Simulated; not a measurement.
## Cost against accuracy in the optics of WS2F2 (model structure)

Aim: to see which settings the spectrum of WS2F2 (model structure) depends on, and what each costs. The structure is a model built here, which may or may not match a known phase.

Method: DFT, PBE, plane-wave PAW, default files, scalar-relativistic, independent-particle optical response without local fields.

## (1) The starting structure

The cell holds 5 atoms: 1 W, 2 S and 2 F. Its edges and angles: a = 4.536 Å, b = 4.536 Å, c = 32.392 Å, α = 90.0°, β = 90.0°, γ = 90.2°. All O replaced by S in a single layer of WO2F2. Vacuum lies along c. The height across the vacuum is the one that the program set for its solve, not the one typed.

## (2) Relaxation

Spectra hang on bond lengths, so the cell is first brought to its minimum.

This step: DFT, PBE, plane-wave PAW, default files, scalar-relativistic, relaxation.

File input.yaml:

```yaml
crystal:
  lattice:
    - [4.53635436, 0.0, 0.0]
    - [-0.01904037, 4.5363144, 0.0]
    - [0.0, 0.0, 19.66518055]
  atoms:
    - { symbol: W, position: [0.0, 0.0, 0.5] }
    - { symbol: S, position: [0.45464409, 0.04155594, 0.5] }
    - { symbol: S, position: [0.95844406, 0.54535591, 0.5] }
    - { symbol: F, position: [0.93195364, 0.06804636, 0.39077631] }
    - { symbol: F, position: [0.93195364, 0.06804636, 0.60922369] }
  periodic: [true, true, false]
kpoints:
  mp_grid: { grid: [6, 6, 1] }
scf:
  occupations: { method: fermi_dirac, width: 0.05 }
hamiltonian:
  xc: pbe
  pseudopotentials: { kind: paw }
output:
  forces: true
  stress: true
relax:
  f_tol: 0.02
  max_steps: 50
  cell: {}
```

Started as:

```console
dft run input.yaml --threads 4 --pin off --max-ram 8192MiB --backend cpu --events-out ev --progress --plain --runs-dir out
```

Numbers of over 12 decimals in the logs are rounded to 6 here.

What it wrote:

```text
[...]
cell:  # Å, volume = 1155.3934 Å³
    - [5.982773, -0.327542, 0]
    - [-0.352650, 5.981345, 0]
    - [0, 0, 32.391614]
  atoms:
    - { symbol: W, position: [0.042977, -0.042977, 0.303554] }
    - { symbol: S, position: [0.398384, 0.032530, 0.303554] }
    - { symbol: S, position: [0.967470, 0.601616, 0.303554] }
    - { symbol: F, position: [0.934082, 0.065918, 0.254955] }
    - { symbol: F, position: [0.934082, 0.065918, 0.352152] }
[key lines of the parts left out:]
SCF converged after 9 iterations
Free energy (F): -13806.954227 eV
Fermi energy:    -5.566135 eV
P = ½ c Tr σ = 0.0309 N/m
```

The job ended after 1.7 min (4 threads of Intel Xeon 6975P-C (Granite Rapids), shared host; peak memory 1.4 GiB).

With the open boundary the program solves in a cell lengthened to 32.4 Å along the normal; volumes below are of that cell.

The steps of the relaxation (22 of 32):

| step | energy less that of the first step (eV) | largest force component (eV/Å) | volume (Å³) |
| --- | --- | --- | --- |
| 1 | 0.0000 | 3.6194 | 666.57 |
| 2 | -1.4672 | 2.0164 | 678.16 |
| 4 | -2.0444 | 1.1006 | 734.42 |
| 5 | -2.1607 | 0.7608 | 779.67 |
| 7 | -2.2016 | 0.1741 | 790.10 |
| 8 | -2.2040 | 0.0677 | 792.38 |
| 10* | -2.3219 | 0.0023 | 792.74 |
| 11 | -2.3593 | 0.1934 | 825.07 |
| 13 | -2.3802 | 0.0648 | 895.87 |
| 14 | -2.3756 | 0.0417 | 908.23 |
| 16 | -2.3758 | 0.0209 | 910.14 |
| 17 | -2.3754 | 0.0008 | 911.12 |
| 19 | -2.4607 | 0.0403 | 953.21 |
| 20 | -2.4553 | 0.4397 | 989.79 |
| 22 | -2.4598 | 0.0228 | 1006.89 |
| 23 | -2.4528 | 0.0482 | 1026.65 |
| 25* | -2.5023 | 0.0074 | 1022.89 |
| 26 | -2.5052 | 0.0106 | 1053.84 |
| 28 | -2.4960 | 0.0082 | 1110.09 |
| 29* | -2.5218 | 0.0086 | 1110.09 |
| 31 | -2.5164 | 0.0091 | 1155.39 |
| 32* | -2.5255 | 0.0090 | 1155.39 |

Relaxation steps marked * repeat the geometry before them on a plane-wave basis chosen anew for their cell, so energy and pressure can jump there. Other such steps can lie between the rows shown. Relaxation steps 6, 21 were tried and not accepted.

The run keeps the 4 symmetry operations that it works with, so distortions that break them were not tested.

| cell as run | before | after | change |
| --- | --- | --- | --- |
| a (Å) | 4.536 | 5.992 | +32.1 % |
| b (Å) | 4.536 | 5.992 | +32.1 % |
| γ (°) | 90.24 | 96.51 | +6.9 % |

The atoms that moved most (Å, along periodic axes as changes of fractional coordinates times the final cell, across vacuum about the mean position):

| atom | dx | dy | dz | length |
| --- | --- | --- | --- | --- |
| F5 | 0.013 | -0.013 | -0.574 | 0.574 |
| F4 | 0.013 | -0.013 | 0.574 | 0.574 |
| W1 | 0.272 | -0.271 | 0.000 | 0.384 |
| S3 | 0.034 | 0.334 | 0.000 | 0.335 |
| S2 | -0.333 | -0.036 | 0.000 | 0.335 |

The relaxed structure:

```xyz
5
Lattice="5.9828 -0.3275 0.0000 -0.3527 5.9813 0.0000 0.0000 0.0000 32.3916" Properties=species:S:1:pos:R:3
W     0.2723   -0.2711    9.8326
S     2.3720    0.0641    9.8326
S     5.5760    3.2816    9.8326
F     5.5652    0.0883    8.2584
F     5.5652    0.0883   11.4068
```

The relaxation ends with a largest force component of 0.0090 eV/Å.

## (3) Spectrum

With the density converged, the vertical transitions are summed over the zone.

This step: DFT, PBE, plane-wave PAW, default files, scalar-relativistic, independent-particle optical response without local fields.

File input.yaml:

```yaml
crystal:
  lattice:
    - [5.9827728093, -0.3275415933, 0.0]
    - [-0.3526501078, 5.981345324, 0.0]
    - [0.0, 0.0, 18.15]
  atoms:
    - { symbol: W, position: [0.0429765554, -0.0429765554, 0.5] }
    - { symbol: S, position: [0.3983842514, 0.0325300163, 0.5] }
    - { symbol: S, position: [0.9674699837, 0.6016157486, 0.5] }
    - { symbol: F, position: [0.9340823197, 0.0659176803, 0.4132676344] }
    - { symbol: F, position: [0.9340823197, 0.0659176803, 0.5867323656] }
kpoints:
  mp_grid: { grid: [5, 5, 1] }
scf:
  occupations: { method: fixed }
hamiltonian:
  xc: pbe
  pseudopotentials: { kind: paw }
output:
  optics:
    e_range: [0, 10]
    de: 0.05
    sigma: 0.1
    nscf_kmesh: { grid: [6, 6, 1] }
    bands: { spectra_wanted_up_to: 10 }
```

What it wrote:

```text
[...]
Crystal: 5 atoms, lattice volume = 647.402 Å³
Basis set: ecut = 420 eV, 12595 PW (Γ)
Bands: 25, of which v1, the nominal top of the filled ones, is band 20 counted from 1 (19 counted from 0)
[...]
k-points: 9 of 25 (time reversal used)
[...]
SCF 1 converged in 11 iterations: F = -13806.954945 eV  dr2 = 1.19e-12
[...]
SCF converged after 11 iterations
Free energy (F): -13806.954945 eV
[...]
Fermi energy:    -5.009457 eV
[...]
(head of the table of spectra)
# eps_inf(xx yy zz) = 1.896838 1.898845 1.381870
# eps_inf_bands = all
# eps_inf_summed_bands(xx yy zz) = 1.859708 1.861737 1.342662
# eps_inf_completed(xx yy zz) = 1.896838 1.898845 1.381870
# k_sum = mesh_cells
# eps2_relative_error = 0.0017
# eps_inf_relative_error = 0.0050
# f_sum_n_eff(xx yy zz) = 19.394034 19.394492 20.232601 of n_electrons = 40.000000
# f_sum_n_eff_momentum_only(xx yy zz) = 20.108242 20.110282 20.301578
# n_bands = 61
# n_bands_set_by = photon_energy
# valid_up_to_ev = 13.230375
# evaluated_top_ev = 89.350000
# all_electron_strengths = true
# band_completion = completed
# lanczos_steps = 11
# wanted_up_to_ev = 10.000000
# change_inside_cells = 0.0016 (estimated)
```

Wall time 19 s (4 threads); peak memory 1.8 GiB; 74 s of CPU time.

This step gave:

| Property | Result |
| --- | --- |
| static polarisability along x | 1.295 Å |
| onset (0.5 % absorbance, or the direct gap if higher) | 2.269 eV |
| strongest absorbance peak | 3.863 eV |
| peak absorbance | 13.10 % |
| least direct gap on the mesh | 2.269 eV |
| bands summed | 61 |
| spectra valid up to | 13.23 eV |
| program's estimate of the k-sum error in Im epsilon | 0.17 % |
| electrons in the f-sum | 19.39 |

The absorbance of the free sheet, E ∥ x or y has structure finer than the step of the table below, so its rows give means over 0.5 eV, whole bins alone (the curve runs from 0 to 10 eV). Peaks (eV: height): 3.85: 13.1, 4.40: 4.26, 4.95: 8.50, 5.95: 9.28, 6.30: 7.44, 7.85: 3.63, 9.75: 6.69.

Table of absorbance of the free sheet, E ∥ x or y by photon energy; means over each step:

| photon energy (eV) | absorbance of the free sheet, E ∥ x or y (%) |
| --- | --- |
| 1.5 | 0 |
| 2.0 | 0.0820 |
| 2.5 | 2.01 |
| 3.0 | 1.35 |
| 3.5 | 1.47 |
| 4.0 | 7.74 |
| 4.5 | 2.53 |
| 5.0 | 4.65 |
| 5.5 | 2.47 |
| 6.0 | 6.49 |
| 6.5 | 5.73 |
| 7.0 | 2.90 |
| 7.5 | 1.37 |
| 8.0 | 2.39 |
| 8.5 | 2.69 |
| 9.0 | 2.43 |
| 9.5 | 3.76 |

## (4) Settings drawn wide

A run with unusual but legal settings.

Edit input.yaml of step 3 so:

```diff
@@ -14,3 +14,4 @@
 scf:
-  occupations: { method: fixed }
+  occupations: { method: fermi_dirac, width: 0.005 }
+  initial_density: { chi_scale: 0.3 }
 hamiltonian:
@@ -18,2 +19,3 @@
   pseudopotentials: { kind: paw }
+  hubbard: { sites: [{ species: W, l: d, u_eff: 6.0 }], double_counting: fll }
 output:
```

What it wrote:

```text
[...]
Crystal: 5 atoms, lattice volume = 647.402 Å³
Basis set: ecut = 420 eV, 12595 PW (Γ)
Bands: 25, of which v1, the nominal top of the filled ones, is band 20 counted from 1 (19 counted from 0)
[...]
k-points: 9 of 25 (time reversal used)
[...]
SCF 1 converged in 17 iterations: F = -13799.888175 eV  dr2 = 3.46e-12
[...]
SCF converged after 17 iterations
Free energy (F): -13799.888175 eV
[...]
Fermi energy:    -3.812985 eV
[...]
(head of the table of spectra)
# eps_inf(xx yy zz) = 1.890649 1.892759 1.370351
# eps_inf_bands = all
# eps_inf_summed_bands(xx yy zz) = 1.853508 1.855639 1.331706
# eps_inf_completed(xx yy zz) = 1.890649 1.892759 1.370351
# k_sum = mesh_cells
# eps2_relative_error = 0.0015
# eps_inf_relative_error = 0.0051
# f_sum_n_eff(xx yy zz) = 19.412680 19.412962 20.419241 of n_electrons = 40.000000
# f_sum_n_eff_momentum_only(xx yy zz) = 20.143556 20.145361 20.409414
# n_bands = 61
# n_bands_set_by = photon_energy
# valid_up_to_ev = 13.255895
# evaluated_top_ev = 89.800000
# all_electron_strengths = true
# band_completion = completed
# lanczos_steps = 11
# wanted_up_to_ev = 10.000000
# change_inside_cells = 0.0021 (estimated)
```

Wall time 26 s (4 threads); peak memory 1.7 GiB; 93 s of CPU time.

This step gave:

* static polarisability along x: 1.286 Å
* onset (0.5 % absorbance, or the direct gap if higher): 2.385 eV
* strongest absorbance peak: 5.444 eV
* peak absorbance: 12.55 %
* least direct gap on the mesh: 2.385 eV
* spectra valid up to: 13.26 eV
* program's estimate of the k-sum error in Im epsilon: 0.15 %
* electrons in the f-sum: 19.41

The absorbance of the free sheet has structure finer than the step of the table below, so its rows give means over 0.25 eV, whole bins alone (the curve runs from 0 to 10 eV). Peaks (eV: height): base run 3.850: 13.1, 4.400: 4.26, 4.950: 8.50, 5.950: 9.28, 6.300: 7.44, 7.850: 3.63, 9.750: 6.69; settings drawn wide 2.950: 4.60, 3.850: 9.52, 4.550: 5.11, 5.450: 12.5, 6.050: 8.24, 7.850: 3.36.

The runs together. The absorbance of the free sheet by photon energy; means over each step:

| photon energy (eV) | base run (%) | settings drawn wide (%) |
| --- | --- | --- |
| 1.75 | 0 | 0 |
| 2.00 | 0.00724 | 5.4e-5 |
| 2.25 | 0.860 | 0.235 |
| 2.50 | 2.04 | 2.00 |
| 2.75 | 2.86 | 2.92 |
| 3.00 | 1.11 | 3.66 |
| 3.25 | 0.00636 | 0.487 |
| 3.50 | 0.287 | 1.18 |
| 3.75 | 8.63 | 8.52 |
| 4.00 | 8.07 | 5.26 |
| 4.25 | 3.23 | 0.376 |
| 4.50 | 2.79 | 3.58 |
| 4.75 | 2.86 | 1.56 |
| 5.00 | 6.28 | 0.538 |
| 5.25 | 1.59 | 5.36 |
| 5.50 | 3.02 | 9.87 |
| 5.75 | 3.03 | 3.16 |
| 6.00 | 7.87 | 6.58 |
| 6.25 | 6.66 | 6.51 |
| 6.50 | 5.85 | 4.32 |
| 6.75 | 3.91 | 3.42 |
| 7.00 | 2.93 | 2.61 |
| 7.25 | 1.77 | 2.26 |
| 7.50 | 1.06 | 1.64 |
| 7.75 | 2.48 | 2.41 |
| 8.00 | 2.21 | 2.26 |
| 8.25 | 2.18 | 2.29 |
| 8.50 | 2.52 | 2.59 |
| 8.75 | 3.13 | 2.54 |
| 9.00 | 2.34 | 2.17 |
| 9.25 | 2.27 | 2.52 |
| 9.50 | 3.63 | 3.74 |
| 9.75 | 5.70 | 3.08 |

The static polarisability goes from 1.30 to 1.29 Å, the least direct gap goes from 2.27 to 2.39 eV, the onset goes from 2.27 to 2.39 eV and the strongest peak, at 3.86 eV before, now lies at 5.44 eV, at 1.3 times the base run's time.

## (5) Functional LDA

The cell stays as it is, so only the potential changes with the functional.

This step: DFT, LDA, plane-wave PAW, default files, scalar-relativistic, independent-particle optical response without local fields.

Edit input.yaml of step 4 so:

```diff
@@ -14,8 +14,6 @@
 scf:
-  occupations: { method: fermi_dirac, width: 0.005 }
-  initial_density: { chi_scale: 0.3 }
+  occupations: { method: fixed }
 hamiltonian:
-  xc: pbe
+  xc: lda
   pseudopotentials: { kind: paw }
-  hubbard: { sites: [{ species: W, l: d, u_eff: 6.0 }], double_counting: fll }
 output:
```

What it wrote:

```text
[...]
Crystal: 5 atoms, lattice volume = 647.402 Å³
Basis set: ecut = 420 eV, 12595 PW (Γ)
Bands: 25, of which v1, the nominal top of the filled ones, is band 20 counted from 1 (19 counted from 0)
[...]
k-points: 9 of 25 (time reversal used)
[...]
SCF 1 converged in 11 iterations: F = -13456.501223 eV  dr2 = 1.86e-12
[...]
SCF converged after 11 iterations
Free energy (F): -13456.501223 eV
[...]
Fermi energy:    -5.204895 eV
[...]
(head of the table of spectra)
# eps_inf(xx yy zz) = 1.930465 1.932543 1.388392
# eps_inf_bands = all
# eps_inf_summed_bands(xx yy zz) = 1.893745 1.895842 1.349559
# eps_inf_completed(xx yy zz) = 1.930465 1.932543 1.388392
# k_sum = mesh_cells
# eps2_relative_error = 0.0016
# eps_inf_relative_error = 0.0048
# f_sum_n_eff(xx yy zz) = 19.466449 19.466798 20.297104 of n_electrons = 40.000000
# f_sum_n_eff_momentum_only(xx yy zz) = 20.301339 20.303266 20.480631
# n_bands = 60
# n_bands_set_by = photon_energy
# valid_up_to_ev = 13.267379
# evaluated_top_ev = 89.200000
# all_electron_strengths = true
# band_completion = completed
# lanczos_steps = 11
# wanted_up_to_ev = 10.000000
# change_inside_cells = 0.0015 (estimated)
```

The job ended after 20 s (4 threads; peak memory 1.8 GiB).

Read-outs, printed or worked out from the files:

* static polarisability along x: 1.344 Å
* onset (0.5 % absorbance, or the direct gap if higher): 2.171 eV
* strongest absorbance peak: 3.790 eV
* peak absorbance: 13.71 %
* least direct gap on the mesh: 2.171 eV
* bands summed: 60
* spectra valid up to: 13.27 eV
* program's estimate of the k-sum error in Im epsilon: 0.16 %
* electrons in the f-sum: 19.47

The absorbance of the free sheet has structure finer than the step of the table below, so its rows give means over 0.25 eV, whole bins alone (the curve runs from 0 to 10 eV). Peaks (eV: height): base run 3.850: 13.1, 4.400: 4.26, 4.950: 8.50, 5.950: 9.28, 6.300: 7.44, 7.850: 3.63, 9.750: 6.69; functional LDA 3.800: 13.7, 4.850: 8.74, 5.350: 3.95, 5.850: 9.27, 6.200: 7.51, 7.800: 3.81, 9.700: 6.67.

The runs together. The absorbance of the free sheet by photon energy; means over each step:

| photon energy (eV) | base run (%) | functional LDA (%) |
| --- | --- | --- |
| 1.75 | 0 | 0 |
| 2.00 | 0.00724 | 0.0999 |
| 2.25 | 0.860 | 1.46 |
| 2.50 | 2.04 | 2.05 |
| 2.75 | 2.86 | 2.56 |
| 3.00 | 1.11 | 0.357 |
| 3.25 | 0.00636 | 3.2e-4 |
| 3.50 | 0.287 | 1.01 |
| 3.75 | 8.63 | 11.2 |
| 4.00 | 8.07 | 6.11 |
| 4.25 | 3.23 | 3.32 |
| 4.50 | 2.79 | 1.93 |
| 4.75 | 2.86 | 5.30 |
| 5.00 | 6.28 | 4.25 |
| 5.25 | 1.59 | 2.45 |
| 5.50 | 3.02 | 2.55 |
| 5.75 | 3.03 | 6.19 |
| 6.00 | 7.87 | 6.83 |
| 6.25 | 6.66 | 6.75 |
| 6.50 | 5.85 | 4.69 |
| 6.75 | 3.91 | 3.52 |
| 7.00 | 2.93 | 2.11 |
| 7.25 | 1.77 | 1.56 |
| 7.50 | 1.06 | 1.60 |
| 7.75 | 2.48 | 3.15 |
| 8.00 | 2.21 | 1.73 |
| 8.25 | 2.18 | 1.86 |
| 8.50 | 2.52 | 3.10 |
| 8.75 | 3.13 | 3.32 |
| 9.00 | 2.34 | 2.48 |
| 9.25 | 2.27 | 2.97 |
| 9.50 | 3.63 | 3.80 |
| 9.75 | 5.70 | 5.73 |

The static polarisability goes from 1.30 to 1.34 Å, the least direct gap goes from 2.27 to 2.17 eV, the onset goes from 2.27 to 2.17 eV and the strongest peak goes from 3.86 to 3.79 eV, at about the same cost.

## (6) One more variant

In this try the input is made faulty on purpose, to show what that does.

This step: DFT, PBE, plane-wave PAW, default files, scalar-relativistic, independent-particle optical response without local fields.

Edit input.yaml of step 5 so:

```diff
@@ -15,4 +15,5 @@
   occupations: { method: fixed }
+  max_iter: 60
 hamiltonian:
-  xc: lda
+  xc: pbe
   pseudopotentials: { kind: paw }
@@ -25 +26,2 @@
     bands: { spectra_wanted_up_to: 10 }
+    eta: 2000
```

What it wrote:

```text
Error: YAML parse error: error: line 27 column 5: unknown field `eta`, expected one of e_range, de, sigma, scheme, scissors, drude_damping, nscf_kmesh, kdotp_interpolation, bands, direct_gap_floor, off_mesh_gap_check, smearing_carriers
  --> <input>:27:5
   |
25 |     nscf_kmesh: { grid: [6, 6, 1] }
26 |     bands: { spectra_wanted_up_to: 10 }
27 |     eta: 2000
   |     ^ unknown field `eta`, expected one of e_range, de, sigma, scheme, scissors, drude_damping, nscf_kmesh, kdotp_interpolation, bands, direct_gap_floor, off_mesh_gap_check, smearing_carriers
```

The job ended after 0.02 s (4 threads; peak memory 0.03 GiB).

The run ended with an error.

The program's message: “Error: YAML parse error: error: line 27 column 5: unknown field `eta`, expected one of e_range, de, sigma, scheme, scissors, drude_damping, nscf_kmesh, kdotp_interpolation, bands, direct_gap_floor, of …”

The change that led to it: output.optics.eta = 2000.

The base run's input doesn't have this fault.

## (7) Scissors of 0.5 eV

A scissors shift moves all empty bands up rigidly, as a cheap stand-in for the quasiparticle correction.

Edit input.yaml of step 6 so:

```diff
@@ -15,3 +15,2 @@
   occupations: { method: fixed }
-  max_iter: 60
 hamiltonian:
@@ -24,4 +23,4 @@
     sigma: 0.1
+    scissors: 0.5
     nscf_kmesh: { grid: [6, 6, 1] }
     bands: { spectra_wanted_up_to: 10 }
-    eta: 2000
```

What it wrote:

```text
[...]
Crystal: 5 atoms, lattice volume = 647.402 Å³
Basis set: ecut = 420 eV, 12595 PW (Γ)
Bands: 25, of which v1, the nominal top of the filled ones, is band 20 counted from 1 (19 counted from 0)
[...]
k-points: 9 of 25 (time reversal used)
[...]
SCF 1 converged in 11 iterations: F = -13806.954945 eV  dr2 = 1.19e-12
[...]
SCF converged after 11 iterations
Free energy (F): -13806.954945 eV
[...]
Fermi energy:    -5.009457 eV
[...]
(head of the table of spectra)
# eps_inf(xx yy zz) = 1.809580 1.811286 1.362313
# eps_inf_bands = all
# eps_inf_summed_bands(xx yy zz) = 1.769399 1.771133 1.317426
# eps_inf_completed(xx yy zz) = 1.809580 1.811286 1.362313
# k_sum = mesh_cells
# eps2_relative_error = 0.0018
# eps_inf_relative_error = 0.0050
# f_sum_n_eff(xx yy zz) = 18.886208 18.887120 19.447942 of n_electrons = 40.000000
# f_sum_n_eff_momentum_only(xx yy zz) = 19.506354 19.508915 19.394009
# n_bands = 57
# n_bands_set_by = photon_energy
# valid_up_to_ev = 13.142353
# evaluated_top_ev = 89.000000
# all_electron_strengths = true
# band_completion = completed
# lanczos_steps = 11
# wanted_up_to_ev = 10.000000
# change_inside_cells = 0.0013 (estimated)
```

Wall time 18 s (4 threads); peak memory 1.8 GiB.

Read-outs, printed or worked out from the files:

```
static polarisability along x                         : 1.169 Å
onset (0.5 % absorbance, or the direct gap if higher) : 2.769 eV
strongest absorbance peak                             : 4.363 eV
peak absorbance                                       : 14.53 %
least direct gap on the mesh                          : 2.769 eV
bands summed                                          : 57
spectra valid up to                                   : 13.14 eV
program's estimate of the k-sum error in Im epsilon   : 0.18 %
electrons in the f-sum                                : 18.89
```

(Continued in part 2 of 2.)

[Logs are printed without paths, hosts, clocks, repeated set-up lines and the standing remarks that a program may print on its own settings, such as how far it seeks lower states.]

[Hosts, paths, dates, database ids (printed as entryN), source tags and the programs' standing remarks are cut or masked in the printed files.]
